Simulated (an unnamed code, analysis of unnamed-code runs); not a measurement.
# Migration in SrClF (P4/nmm): Cu_i hop between interstitial places, charge +1, part 2 of 3

How high is the barrier when Cu changes place in SrClF (P4/nmm)? The case: Cu_i hop between interstitial places, charge +1, in a cell of 48 host atoms with 1 Cu put in.

unnamed code; plane-wave PAW DFT, LDA; nudged elastic band between two relaxed defect structures at fixed charge in a uniform background.

So far: The starting structure; Relaxation of the start point, charge +1; Relaxation of the end point, charge +1.

**4. Nudged elastic band, charge +1**

5 movable images are laid between the ends on straight lines. Each image feels the true force across the path and a spring force along it. The highest image is set to climb to the top of the path.

This step: plane-wave PAW DFT, LDA; nudged elastic band between two relaxed defect structures at fixed charge in a uniform background.

File qp1.neb/input.yaml:

```yaml
crystal:
  lattice:
    - [8.03625778, 0.0, 0.0]
    - [0.0, 8.03625778, 0.0]
    - [0.0, 0.0, 13.59642757]
  atoms:
    - { symbol: Sr, position: [-0.00798691, 0.24966774, 0.41099021] }
    - { symbol: Sr, position: [0.25054986, -0.00892681, 0.08892435] }
    - { symbol: Cl, position: [0.25057687, 0.00365668, 0.32512273] }
    - { symbol: Cl, position: [0.0045348, 0.24964425, 0.17477978] }
    - { symbol: F, position: [0.25056048, 0.24963793, -0.00176735] }
    - { symbol: F, position: [-0.00247312, -0.00226927, -0.00241838] }
    - { symbol: Sr, position: [-0.00086669, 0.24964455, 0.89688887] }
    - { symbol: Sr, position: [0.25057075, -0.00176865, 0.60302851] }
    - { symbol: Cl, position: [0.25057411, 0.00095153, 0.82224028] }
    - { symbol: Cl, position: [0.00187325, 0.24964448, 0.67768029] }
    - { symbol: F, position: [0.25055995, 0.24966096, 0.50169293] }
    - { symbol: F, position: [-0.00133907, -0.00337842, 0.50231828] }
    - { symbol: Sr, position: [-0.00494515, 0.74966269, 0.40078146] }
    - { symbol: Sr, position: [0.25055333, 0.50821746, 0.08889479] }
    - { symbol: Cl, position: [0.25055853, 0.49570495, 0.32513584] }
    - { symbol: Cl, position: [0.00542418, 0.74964379, 0.17844323] }
    - { symbol: F, position: [0.25054095, 0.74965527, -0.00861951] }
    - { symbol: F, position: [-0.00249937, 0.50155141, -0.00240968] }
    - { symbol: Sr, position: [-0.00230984, 0.74964394, 0.89329702] }
    - { symbol: Sr, position: [0.25058019, 0.50107824, 0.60302834] }
    - { symbol: Cl, position: [0.25055902, 0.49831264, 0.8222631] }
    - { symbol: Cl, position: [0.00209285, 0.74966103, 0.67751937] }
    - { symbol: F, position: [0.2505793, 0.7496646, 0.49573732] }
    - { symbol: F, position: [-0.00133944, 0.50269821, 0.50232235] }
    - { symbol: Sr, position: [0.50913323, 0.24965183, 0.41099566] }
    - { symbol: Sr, position: [0.75056203, -0.00588247, 0.09911553] }
    - { symbol: Cl, position: [0.75056667, 0.00452357, 0.32145127] }
    - { symbol: Cl, position: [0.49662924, 0.24965687, 0.17477256] }
    - { symbol: F, position: [0.75054747, 0.24964015, 0.00417807] }
    - { symbol: F, position: [0.50357744, -0.00228387, -0.00240399] }
    - { symbol: Sr, position: [0.5019854, 0.24963146, 0.89687939] }
    - { symbol: Sr, position: [0.75057146, -0.00320897, 0.60660155] }
    - { symbol: Cl, position: [0.75053225, 0.00115899, 0.82239415] }
    - { symbol: Cl, position: [0.49928665, 0.2496593, 0.67765047] }
    - { symbol: F, position: [0.75057934, 0.2496718, 0.50851434] }
    - { symbol: F, position: [0.50248534, -0.00339649, 0.50232026] }
    - { symbol: Sr, position: [0.50611247, 0.74965689, 0.40077532] }
    - { symbol: Sr, position: [0.75055458, 0.50518455, 0.09912157] }
    - { symbol: Cl, position: [0.75056899, 0.49481585, 0.32145201] }
    - { symbol: Cl, position: [0.49569106, 0.74963716, 0.17844381] }
    - { symbol: F, position: [0.7505695, 0.74965665, -0.00165765] }
    - { symbol: F, position: [0.50360444, 0.50156116, -0.00241181] }
    - { symbol: Sr, position: [0.50342356, 0.74964998, 0.89330302] }
    - { symbol: Sr, position: [0.75057321, 0.50253123, 0.60660488] }
    - { symbol: Cl, position: [0.75055875, 0.49813006, 0.82240652] }
    - { symbol: Cl, position: [0.49906524, 0.74963326, 0.6775223] }
    - { symbol: F, position: [0.75059499, 0.7496588, 0.50155288] }
    - { symbol: F, position: [0.50249601, 0.50269883, 0.50230549] }
    - { symbol: Cu, position: [0.25059653, 0.24970693, 0.24991856] }
total_charge: 1
basis:
  ecutwfc: 420
  xc_grid: 2
hamiltonian:
  xc: lda
kpoints:
  mp_grid: { grid: [1, 1, 1] }
scf:
  occupations: { method: fixed }
  max_iter: 150
output:
  forces: true
neb:
  images: 5
  f_tol: 0.05
  climbing: true
  initial_path: linear
  max_iterations: 45
  order_check: false
  optimiser: fire
  final_atoms:
    - { symbol: Sr, position: [0.0014929, 0.25920989, 0.41114747] }
    - { symbol: Sr, position: [0.26012349, 0.00057905, 0.08876319] }
    - { symbol: Cl, position: [0.24737705, 0.00056761, 0.32524533] }
    - { symbol: Cl, position: [0.00148308, 0.24648034, 0.17465834] }
    - { symbol: F, position: [0.25342273, 0.25365357, -0.00251252] }
[... 5 atom lines left out ...]
    - { symbol: F, position: [0.25456839, 0.25250731, 0.50242248] }
    - { symbol: F, position: [0.00148675, 0.00057568, 0.50182026] }
[... 2 atom lines left out ...]
    - { symbol: Cl, position: [0.24654738, 0.50055997, 0.32151706] }
    - { symbol: Cl, position: [0.00148257, 0.75466567, 0.17467137] }
[... 10 atom lines left out ...]
    - { symbol: Cl, position: [0.7555687, 0.00056196, 0.32524201] }
    - { symbol: Cl, position: [0.50147705, 0.24562844, 0.17839203] }
[... 20 atom lines left out ...]
    - { symbol: Cu, position: [0.00147122, 0.00059271, 0.24995009] }
```

Run with:

```bash
> dft run input.yaml --threads 4 --pin off --max-ram 7536MiB --backend cpu --events-out ev --progress --plain --runs-dir out
```

Numbers of over 12 decimals in the logs are rounded to 6 here.

Output:

```text
[...]
Warning: neb: disabling space-group detection — the band's intermediate images generally break the endpoint symmetry, so no spatial operation reduces the k-mesh or symmetrises the density, except that a semilocal band can use its path's symmetry ahead of [...]
[...]
parallel-image band execution: 4 concurrent image workers
NEB image 0
Crystal: 49 atoms, lattice volume = 878.077 Å³
Basis set: ecut = 420 eV, 17213 PW (Γ), exchange–correlation on 108×108×192 points (8 copies of the dense FFT grid, shifted against one another)
Bands: 250, of which v1, the nominal top of the filled ones, is band 201 counted from 1 (200 counted from 0)
Symmetry: 1 space group operations
k-points: 1
[...]
SCF iter   1: F=—  HF=-91192.197936 eV  |F-HF|=—  |Δ(HF+E_count)|=         —  Δρ=9.78e-3  dr2=7.55e-1  ethr=1.77e-3  ⟨swp⟩=6.0  Hψ=849  notcnv=0  defer=47
[...]
SCF iter  10: F=-91191.978583 eV  HF=-91191.978583 eV  |F-HF|=1.01e-8  |Δ(HF+E_count)|=   2.36e-8  Δρ=2.69e-6  dr2=4.30e-8  ethr=2.49e-11  ⟨swp⟩=5.0  Hψ=761  notcnv=0
SCF 1 converged in 10 iterations: F = -91191.978583 eV  dr2 = 4.30e-8
[...]
NSCF: frozen V_eff on 1 k-points
NEB image 6
SCF iter   1: F=—  HF=-91192.216585 eV  |F-HF|=—  |Δ(HF+E_count)|=         —  Δρ=1.00e-2  dr2=8.04e-1  ethr=1.77e-3  ⟨swp⟩=6.0  Hψ=1015  notcnv=0  defer=47
[...]
SCF iter  10: F=-91191.978543 eV  HF=-91191.978543 eV  |F-HF|=1.24e-8  |Δ(HF+E_count)|=   1.53e-8  Δρ=2.52e-6  dr2=4.01e-8  ethr=2.49e-11  ⟨swp⟩=5.0  Hψ=761  notcnv=0
SCF 2 converged in 10 iterations: F = -91191.978543 eV  dr2 = 4.01e-8
[...]
NEB end point (image 0): max|allowed force component| = 3.068e-3 eV/Å (the criterion of neb.relax_end_points is 1.000e-2)
NEB end point (image 6): max|allowed force component| = 5.844e-3 eV/Å (the criterion of neb.relax_end_points is 1.000e-2)
NEB image 1
SCF iter   1: F=—  HF=-91191.443429 eV  |F-HF|=—  |Δ(HF+E_count)|=         —  Δρ=9.91e-3  dr2=7.68e-1  ethr=1.77e-3  ⟨swp⟩=7.0  Hψ=1018  notcnv=0  defer=47
[...]
SCF iter   9: F=-91191.213163 eV  HF=-91191.213163 eV  |F-HF|=1.01e-8  |Δ(HF+E_count)|=   1.32e-6  Δρ=3.89e-6  dr2=9.34e-8  ethr=2.49e-11  ⟨swp⟩=4.0  Hψ=1139  notcnv=0
SCF 3 converged in 9 iterations: F = -91191.213163 eV  dr2 = 9.34e-8
NEB image 2
SCF iter   1: F=—  HF=-91189.591741 eV  |F-HF|=—  |Δ(HF+E_count)|=         —  Δρ=9.29e-3  dr2=6.94e-1  ethr=1.77e-3  ⟨swp⟩=10.0  Hψ=1025  notcnv=0  defer=46
[...]
SCF iter  10: F=-91189.373635 eV  HF=-91189.373635 eV  |F-HF|=1.78e-8  |Δ(HF+E_count)|=   3.93e-8  Δρ=1.94e-6  dr2=2.61e-8  ethr=2.49e-11  ⟨swp⟩=4.0  Hψ=757  notcnv=0
SCF 4 converged in 10 iterations: F = -91189.373635 eV  dr2 = 2.61e-8
NEB image 3
SCF iter   1: F=—  HF=-91188.451831 eV  |F-HF|=—  |Δ(HF+E_count)|=         —  Δρ=9.23e-3  dr2=7.06e-1  ethr=1.77e-3  ⟨swp⟩=7.0  Hψ=1514  notcnv=0  defer=46
[...]
SCF iter  10: F=-91188.230591 eV  HF=-91188.230591 eV  |F-HF|=1.64e-8  |Δ(HF+E_count)|=   1.50e-8  Δρ=2.27e-6  dr2=3.09e-8  ethr=2.49e-11  ⟨swp⟩=4.0  Hψ=757  notcnv=0
SCF 5 converged in 10 iterations: F = -91188.230591 eV  dr2 = 3.09e-8
NEB image 4
SCF iter   1: F=—  HF=-91189.592216 eV  |F-HF|=—  |Δ(HF+E_count)|=         —  Δρ=9.29e-3  dr2=6.94e-1  ethr=1.77e-3  ⟨swp⟩=10.0  Hψ=1088  notcnv=0  defer=46
[...]
SCF iter  10: F=-91189.373092 eV  HF=-91189.373092 eV  |F-HF|=1.81e-8  |Δ(HF+E_count)|=   3.81e-8  Δρ=1.95e-6  dr2=2.67e-8  ethr=2.49e-11  ⟨swp⟩=4.0  Hψ=757  notcnv=0
SCF 6 converged in 10 iterations: F = -91189.373092 eV  dr2 = 2.67e-8
NEB image 5
SCF iter   1: F=—  HF=-91191.443184 eV  |F-HF|=—  |Δ(HF+E_count)|=         —  Δρ=9.91e-3  dr2=7.68e-1  ethr=1.77e-3  ⟨swp⟩=7.0  Hψ=1018  notcnv=0  defer=47
[...]
SCF iter   9: F=-91191.213119 eV  HF=-91191.213119 eV  |F-HF|=8.95e-9  |Δ(HF+E_count)|=   1.35e-6  Δρ=3.93e-6  dr2=9.56e-8  ethr=2.49e-11  ⟨swp⟩=4.0  Hψ=1139  notcnv=0
SCF 7 converged in 9 iterations: F = -91191.213119 eV  dr2 = 9.56e-8
NEB iter   1: max|band force component| = 6.640e0 eV/Å  barrier→ = 3.7480 eV  barrier← = 3.7480 eV  Δτ_max = 0.1616 Å  (68 SCF iters)
NEB image 1
[...]
iter 1 solved again at ethr=1.36e-6 eV; its pass at ethr=3.10e-3 eV (dr2=5.46e-3 eV) is discarded
[...]
SCF iter   7: F=-91191.415675 eV  HF=-91191.415675 eV  |F-HF|=8.92e-9  |Δ(HF+E_count)|=   8.22e-8  Δρ=2.40e-6  dr2=3.96e-8  ethr=2.49e-11  ⟨swp⟩=5.0  Hψ=860  notcnv=0
SCF 8 converged in 7 iterations: F = -91191.415675 eV  dr2 = 3.96e-8
NEB image 2
[...]
SCF iter   8: F=-91190.664315 eV  HF=-91190.664315 eV  |F-HF|=9.02e-9  |Δ(HF+E_count)|=   1.44e-7  Δρ=1.55e-6  dr2=2.28e-8  ethr=2.49e-11  ⟨swp⟩=3.0  Hψ=957  notcnv=0
SCF 9 converged in 8 iterations: F = -91190.664315 eV  dr2 = 2.28e-8
NEB image 3
[...]
SCF iter   8: F=-91190.485783 eV  HF=-91190.485783 eV  |F-HF|=1.22e-8  |Δ(HF+E_count)|=   3.76e-7  Δρ=1.66e-6  dr2=3.10e-8  ethr=2.49e-11  ⟨swp⟩=3.0  Hψ=1056  notcnv=0
SCF 10 converged in 8 iterations: F = -91190.485783 eV  dr2 = 3.10e-8
NEB image 4
[...]
SCF iter   8: F=-91190.664892 eV  HF=-91190.664892 eV  |F-HF|=9.14e-9  |Δ(HF+E_count)|=   1.44e-7  Δρ=1.55e-6  dr2=2.30e-8  ethr=2.49e-11  ⟨swp⟩=3.0  Hψ=957  notcnv=0
SCF 11 converged in 8 iterations: F = -91190.664892 eV  dr2 = 2.30e-8
NEB image 5
[...]
SCF iter   7: F=-91191.415944 eV  HF=-91191.415944 eV  |F-HF|=8.66e-9  |Δ(HF+E_count)|=   8.18e-8  Δρ=2.42e-6  dr2=4.02e-8  ethr=2.49e-11  ⟨swp⟩=5.0  Hψ=860  notcnv=0
SCF 12 converged in 7 iterations: F = -91191.415944 eV  dr2 = 4.02e-8
NEB iter   2: max|band force component| = 2.247e0 eV/Å  barrier→ = 1.4928 eV  barrier← = 1.4928 eV  Δτ_max = 0.2000 Å  (38 SCF iters)
NEB image 1
[...]
SCF iter   8: F=-91191.630239 eV  HF=-91191.630240 eV  |F-HF|=2.24e-8  |Δ(HF+E_count)|=   6.24e-8  Δρ=1.96e-6  dr2=2.49e-8  ethr=2.49e-11  ⟨swp⟩=5.0  Hψ=758  notcnv=0
SCF 13 converged in 8 iterations: F = -91191.630239 eV  dr2 = 2.49e-8
NEB image 2
[...]
SCF iter   9: F=-91191.102530 eV  HF=-91191.102530 eV  |F-HF|=1.02e-8  |Δ(HF+E_count)|=   1.63e-8  Δρ=1.69e-6  dr2=1.59e-8  ethr=2.49e-11  ⟨swp⟩=4.0  Hψ=757  notcnv=0
SCF 14 converged in 9 iterations: F = -91191.102530 eV  dr2 = 1.59e-8
NEB image 3
[...]
NEB iter  28: max|band force component| = 5.669e-2 eV/Å  barrier→ = 0.8562 eV  barrier← = 0.8561 eV  CI = image 3  Δτ_max = 0.0031 Å  (25 SCF iters)
NEB iter  29: max|band force component| = 5.461e-2 eV/Å  barrier→ = 0.8559 eV  barrier← = 0.8559 eV  CI = image 3  Δτ_max = 0.0036 Å  (27 SCF iters)
NEB iter  30: max|band force component| = 7.533e-2 eV/Å  barrier→ = 0.8557 eV  barrier← = 0.8557 eV  CI = image 3  Δτ_max = 0.0039 Å  (25 SCF iters)
NEB iter  31: max|band force component| = 8.144e-2 eV/Å  barrier→ = 0.8552 eV  barrier← = 0.8552 eV  CI = image 3  Δτ_max = 0.0038 Å  (25 SCF iters)
NEB iter  32: max|band force component| = 6.867e-2 eV/Å  barrier→ = 0.8544 eV  barrier← = 0.8543 eV  CI = image 3  Δτ_max = 0.0035 Å  (26 SCF iters)
NEB iter  33: max|band force component| = 5.237e-2 eV/Å  barrier→ = 0.8534 eV  barrier← = 0.8534 eV  CI = image 3  Δτ_max = 0.0005 Å  (26 SCF iters)
NEB image 1
[...]
SCF iter   3: F=-91191.814176 eV  HF=-91191.814176 eV  |F-HF|=1.75e-8  |Δ(HF+E_count)|=   1.64e-7  Δρ=2.11e-6  dr2=2.74e-8  ethr=2.49e-11  ⟨swp⟩=5.0  Hψ=911  notcnv=0
SCF 168 converged in 3 iterations: F = -91191.814176 eV  dr2 = 2.74e-8
NEB image 2
[...]
SCF iter   4: F=-91191.356161 eV  HF=-91191.356161 eV  |F-HF|=5.56e-9  |Δ(HF+E_count)|=   1.07e-7  Δρ=1.40e-6  dr2=1.33e-8  ethr=2.49e-11  ⟨swp⟩=3.0  Hψ=929  notcnv=0
SCF 169 converged in 4 iterations: F = -91191.356161 eV  dr2 = 1.33e-8
NEB image 3
[...]
SCF iter   4: F=-91191.125243 eV  HF=-91191.125243 eV  |F-HF|=3.39e-9  |Δ(HF+E_count)|=   1.12e-7  Δρ=1.24e-6  dr2=9.21e-9  ethr=2.49e-11  ⟨swp⟩=3.0  Hψ=917  notcnv=0
SCF 170 converged in 4 iterations: F = -91191.125243 eV  dr2 = 9.21e-9
NEB image 4
[...]
SCF iter   4: F=-91191.355455 eV  HF=-91191.355455 eV  |F-HF|=5.44e-9  |Δ(HF+E_count)|=   1.07e-7  Δρ=1.40e-6  dr2=1.32e-8  ethr=2.49e-11  ⟨swp⟩=3.0  Hψ=929  notcnv=0
SCF 171 converged in 4 iterations: F = -91191.355455 eV  dr2 = 1.32e-8
NEB image 5
[...]
SCF iter   3: F=-91191.813324 eV  HF=-91191.813324 eV  |F-HF|=1.74e-8  |Δ(HF+E_count)|=   1.64e-7  Δρ=2.10e-6  dr2=2.72e-8  ethr=2.49e-11  ⟨swp⟩=5.0  Hψ=911  notcnv=0
SCF 172 converged in 3 iterations: F = -91191.813324 eV  dr2 = 2.72e-8
NEB image 1
[...]
NEB image 2
[...]
NEB image 4
[...]
NEB image 5
[...]
NEB image 3
[...]
the band table was solved once a step of the walk had ended and its energy, with any forces and stress, was formed, with the checks that follow a solve (1226 applications of the Hamiltonian). They found nothing against the state; [...]
NEB iter  34: max|band force component| = 4.945e-2 eV/Å  barrier→ = 0.8533 eV  barrier← = 0.8533 eV  CI = image 3  Δτ_max = 0.0000 Å  (18 SCF iters)
SCF converged after 4 iterations
Free energy (F): -91191.125243 eV
[...]
Internal energy: -91191.125243 eV  (E = F + TS)
E sigma→0 (E₀):  -91191.125243 eV
Fermi energy:    5.802247 eV
[...]
--- Forces (eV/Å), atoms counted from 1 ---
  atom   1  Sr     0.00577798    -0.00582972     0.01759305
  atom   2  Sr    -0.00581082     0.00581942    -0.01761350
  atom   3  Cl    -0.03146191     0.03148599    -0.00050830
  atom   4  Cl     0.03195880    -0.03188655     0.00098510
  [... 6 atoms left out ...]
  atom  11  F      0.00662786    -0.00398047     0.00917444
  [... 3 atoms left out ...]
  atom  15  Cl    -0.01166022    -0.01635186    -0.00241240
  atom  16  Cl     0.01171083     0.01624832     0.00241521
  [... 10 atoms left out ...]
  atom  27  Cl     0.01625482     0.01171415    -0.00242060
  atom  28  Cl    -0.01634629    -0.01167400     0.00240042
  [... 20 atoms left out ...]
  atom  49  Cu    -0.00020852     0.00053500    -0.00040808
  max |Σ_I F_I| component: 2.31e-6 eV/Å
--- Band table (eV) ---
[...]
this run last wrote the band of iteration 34 to <dir>
--- NEB band (7 images, 34 band iterations, 1034 SCF iterations) ---
  forward barrier  = 0.853340 eV
  backward barrier = 0.853300 eV
  climbing image's point = of an order that was not read
  energies are F+E_penalty+E_count in eV, relative to image 0
  image     s (Å)  Δ vs image 0  max|band force component| (eV/Å)
      0    0.0000      0.000000                                 —
      1    0.5398      0.164407                          4.945e-2
      2    1.0845      0.622423                          2.945e-2
  *   3    1.6327      0.853340                          3.197e-2
      4    2.1803      0.623129                          2.939e-2
      5    2.7245      0.165260                          4.920e-2
      6    3.2638      0.000040                                 —
  climbing-image geometry (image 3):
  cell:  # Å, volume = 878.0769 Å³
    - [8.03625778, 0.0, 0.0]
    - [0.0, 8.03625778, 0.0]
    - [0.0, 0.0, 13.59642757]
  atoms:
    - { symbol: Sr, position: [-0.009833, 0.260978, 0.423289] }
    - { symbol: Sr, position: [0.261886, -0.010755, 0.076618] }
    - { symbol: Cl, position: [0.267583, -0.016439, 0.340819] }
    - { symbol: Cl, position: [-0.015535, 0.266666, 0.159085] }
    - { symbol: F, position: [0.251520, 0.252488, -0.003300] }
    - { symbol: F, position: [-0.001353, -0.000387, -0.003304] }
    - { symbol: Sr, position: [-0.001189, 0.252326, 0.896859] }
    - { symbol: Sr, position: [0.253247, -0.002098, 0.603048] }
    - { symbol: Cl, position: [0.250746, 0.000394, 0.824206] }
    - { symbol: Cl, position: [0.001312, 0.249833, 0.675700] }
    - { symbol: F, position: [0.253410, 0.250612, 0.503208] }
    - { symbol: F, position: [0.000535, -0.002262, 0.503210] }
    - { symbol: Sr, position: [-0.000305, 0.747689, 0.402303] }
    - { symbol: Sr, position: [0.252359, 0.502538, 0.097605] }
    - { symbol: Cl, position: [0.242555, 0.487243, 0.322167] }
    - { symbol: Cl, position: [0.009495, 0.762981, 0.177738] }
    - { symbol: F, position: [0.253907, 0.740483, -0.008712] }
    - { symbol: F, position: [-0.002362, 0.503515, 9.070717492347775e-5] }
    - { symbol: Sr, position: [-0.001422, 0.748732, 0.894686] }
    - { symbol: Sr, position: [0.253479, 0.501493, 0.605217] }
    - { symbol: Cl, position: [0.249592, 0.498070, 0.820758] }
    - { symbol: Cl, position: [0.002467, 0.752153, 0.679148] }
    - { symbol: F, position: [0.254420, 0.746713, 0.499814] }
    - { symbol: F, position: [-0.001852, 0.509741, 0.508618] }
    - { symbol: Sr, position: [0.503459, 0.251451, 0.402301] }
    - { symbol: Sr, position: [0.748598, -0.001226, 0.097603] }
    - { symbol: Cl, position: [0.763899, 0.008583, 0.322168] }
    - { symbol: Cl, position: [0.488156, 0.241640, 0.177739] }
    - { symbol: F, position: [0.747621, 0.253498, 9.158819437308744e-5] }
    - { symbol: F, position: [0.510649, -0.002774, -0.008711] }
    - { symbol: Sr, position: [0.502402, 0.252558, 0.894689] }
    - { symbol: Sr, position: [0.749652, -0.002331, 0.605219] }
    - { symbol: Cl, position: [0.753063, 0.001547, 0.820758] }
    - { symbol: Cl, position: [0.498991, 0.248681, 0.679149] }
    - { symbol: F, position: [0.741404, 0.252999, 0.508618] }
    - { symbol: F, position: [0.504436, -0.003270, 0.499815] }
    - { symbol: Sr, position: [0.510183, 0.740967, 0.402020] }
    - { symbol: Sr, position: [0.741874, 0.509263, 0.097886] }
    - { symbol: Cl, position: [0.754916, 0.496232, 0.320811] }
    - { symbol: Cl, position: [0.497141, 0.753997, 0.179096] }
    - { symbol: F, position: [0.749429, 0.751395, -0.002305] }
    - { symbol: F, position: [0.499739, 0.501706, -0.002303] }
    - { symbol: Sr, position: [0.504509, 0.746625, 0.891076] }
    - { symbol: Sr, position: [0.747546, 0.503600, 0.608830] }
    - { symbol: Cl, position: [0.751697, 0.499439, 0.822751] }
    - { symbol: Cl, position: [0.500358, 0.750785, 0.677156] }
    - { symbol: F, position: [0.752315, 0.748521, 0.502212] }
    - { symbol: F, position: [0.502627, 0.498832, 0.502208] }
    - { symbol: Cu, position: [0.126041, 0.125128, 0.249954] }
```

Elapsed: 8.3 min, on 4 threads of Intel Xeon 6975P-C (Granite Rapids), shared host; peak memory 2.9 GiB; 21 min of CPU time.

Images along the path:

```csv
image,path (Å),energy (eV),"Cu49: x, y, z (Å)"
0,0.000,0.0000,"2.014, 2.007, 3.398"
1,0.540,0.1644,"1.737, 1.730, 3.398"
2,1.085,0.6224,"1.387, 1.379, 3.398"
3,1.633,0.8533,"1.013, 1.006, 3.398"
4,2.180,0.6231,"0.640, 0.632, 3.398"
5,2.725,0.1653,"0.289, 0.282, 3.398"
6,3.264,0.0000,"0.012, 0.005, 3.398"
```

This step gave:

```
free energy      : -91191.1252 eV
barrier forward  : 0.8533 eV
barrier backward : 0.8533 eV
end less start   : 4.04e-5 eV
hop length       : 2.831 Å
```

Track of the atom that was set to move:

```csv
image,x (Å),y (Å),z (Å),nearest neighbour,distance (Å)
0,2.014,2.007,3.398,Cl,2.226
1,1.737,1.73,3.398,Cl,2.152
2,1.387,1.379,3.398,Cl,2.065
3,1.013,1.006,3.398,Cl,2.028
4,0.64,0.632,3.398,Cl,2.064
5,0.289,0.282,3.398,Cl,2.152
6,0.012,0.005,3.398,Cl,2.225
```

The band met its tolerance of 0.05 eV/Å after 34 iterations, with image 3 on top (the start counts as 0). Cu49, which moves farthest between the ends, has 4 Cl at 2.23 Å nearest at the start and 2 Cl at 2.03 Å at the top.

(Part 2 of 3 ends here.)

[Logs are printed without paths, hosts, clocks, repeated set-up lines and the standing remarks that a program may print on its own settings, such as how far it seeks lower states.]

[Hosts, paths, dates, database ids (printed as entryN), source tags and the programs' standing remarks are cut or masked in the printed files.]
